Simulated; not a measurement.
In doubt: masses and optical values from hybrid runs of this build are listed as unsure (in some of the runs), which bears on the screening that GW takes from such a start.

Two G0W0 runs on BiTeI (P3m1).

Symmetry: P3m1, No. 156, trigonal system. The conventional cell has a = 4.339 Å, b = 4.339 Å, c = 6.854 Å, α = 90.00°, β = 90.00°, γ = 120.00°. Bi has 3 Te at 3.02 Å and 3 I at 3.25 Å nearest. Nearest to Te lie 3 Bi at 3.02 Å. I has 3 Bi at 3.25 Å nearest. Farther neighbours and most contacts between anions are not listed.

```cif
data_structure
_symmetry_space_group_name_H-M 'P 1'
_symmetry_Int_Tables_number 1
_cell_length_a 4.3391
_cell_length_b 4.3391
_cell_length_c 6.8540
_cell_angle_alpha 90.000
_cell_angle_beta 90.000
_cell_angle_gamma 120.000
_cell_volume 111.76
loop_
_atom_site_label
_atom_site_type_symbol
_atom_site_fract_x
_atom_site_fract_y
_atom_site_fract_z
_atom_site_occupancy
Bi1 Bi 0.00000 0.00000 0.92104 1
Te2 Te 0.66667 0.33333 0.67494 1
I3 I 0.33333 0.66667 0.22332 1
```

Geometry: measured lattice cell, ions relaxed with LDA; the structure entry is the Materials Project's. The runs that relaxed it are not among those shown. Spin-orbit coupling is left out unless a run names it.

The first (start HSE06, 6×6×2 mesh, 333 empty bands, screening to 120 eV, PAW set soft_1 files; 1 × NVIDIA H100 80GB HBM3 (shared by 6 runs) with 3 threads of AMD EPYC 7R13 (Zen 3), shared host) gave, on its mesh: starting gap 1.66 eV, G0W0 gap 1.83 eV, RPA ε∞ (mean) 8.96, 53 s.

Q: The second changes start from HSE06 to LDA and files from PAW set soft_1 to hard PAW. What does it give?

It gave: starting gap 1.11 eV, G0W0 gap 1.56 eV, RPA ε∞ (mean) 12.48, 42 s. The G0W0 gap moves by −0.27 eV, −0.55 eV from the start and +0.28 eV from the correction. Σc changes by −0.14 eV at the valence top and +0.04 eV at the conduction bottom, and Σx − Vxc between them by +0.09 eV.

Limits: not at the basis limit; no spin-orbit coupling; coarse k mesh.

[Paths, hosts, dates, memory and timing lines, banners, echoed tables and standing remarks are left out of the program output.]

[Logs are printed without paths, hosts, clocks, repeated set-up lines and the standing remarks that a program may print on its own settings, such as how far it seeks lower states.]

[Runs of the session that timed out or met a known fault of the program may be left out.]

[Cells called generated may have been cut or substituted from an entry of the Crystallography Open Database or the Materials Project.]

[Hosts, paths, dates, database ids (printed as entryN), source tags and the programs' standing remarks are cut or masked in the printed files.]
